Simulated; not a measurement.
# Direct or indirect: WO2 sheet (P-6m2)

```
W O
1.0
     2.83412    0.00000    0.00000
    -1.41706    2.45442    0.00000
     0.00000    0.00000   17.47000
W O
1 2
Direct
  0.66667 0.33333 0.50000
  0.00000 0.00000 0.57074
  0.00000 0.00000 0.42926
```

Method: PBE, independent particles, without spin-orbit coupling, line width 0.1 eV (Gaussian). The band structure gives a fundamental gap of 1.37 eV. The spectrum of vertical transitions near the edge:

| E (eV) | absorbance (%), E ∥ xy |
| --- | --- |
| 0.90 | 0.00 |
| 1.02 | 0.00 |
| 1.14 | 0.00 |
| 1.26 | 0.00 |
| 1.38 | 0.00 |
| 1.50 | 0.00 |
| 1.62 | 0.00 |
| 1.74 | 0.06 |
| 1.86 | 1.44 |
| 1.98 | 4.21 |
| 2.10 | 4.67 |
| 2.22 | 4.43 |
| 2.34 | 4.25 |
| 2.46 | 4.10 |
| 2.58 | 3.99 |
| 2.70 | 3.91 |
| 2.82 | 3.99 |
| 2.94 | 5.75 |
| 3.06 | 8.30 |
| 3.18 | 8.74 |

(1) Is the gap direct or indirect, and about where do vertical transitions set in?

## Answers

(1) Indirect, by the band path, whose least direct gap is 1.90 eV. The curves fit this: they stay near zero above 1.37 eV and rise only from about 1.9 eV, though a forbidden direct transition would look alike. Lines are broadened by 0.1 eV, which spreads the edge, and phonons, which would give weak absorption from the fundamental gap up, are left out.

Cells made by substitution are models, which may or may not match a known phase.

Run times and hardware (PBE, WO2, 3 atoms, cutoff 420 eV), all on 4 threads of Arm Neoverse N1, shared host:

| run | k-mesh | dense mesh | wall time |
| --- | --- | --- | --- |
| cell relaxation | 12×12×1 | – | 40 s |
| SCF and bands | 11×11×1 | – | 8.8 s |
| SCF and optical response | 11×11×1 | 21×21×1 | 48 s |

[Logs are printed without paths, hosts, clocks, repeated set-up lines and the standing remarks that a program may print on its own settings, such as how far it seeks lower states.]
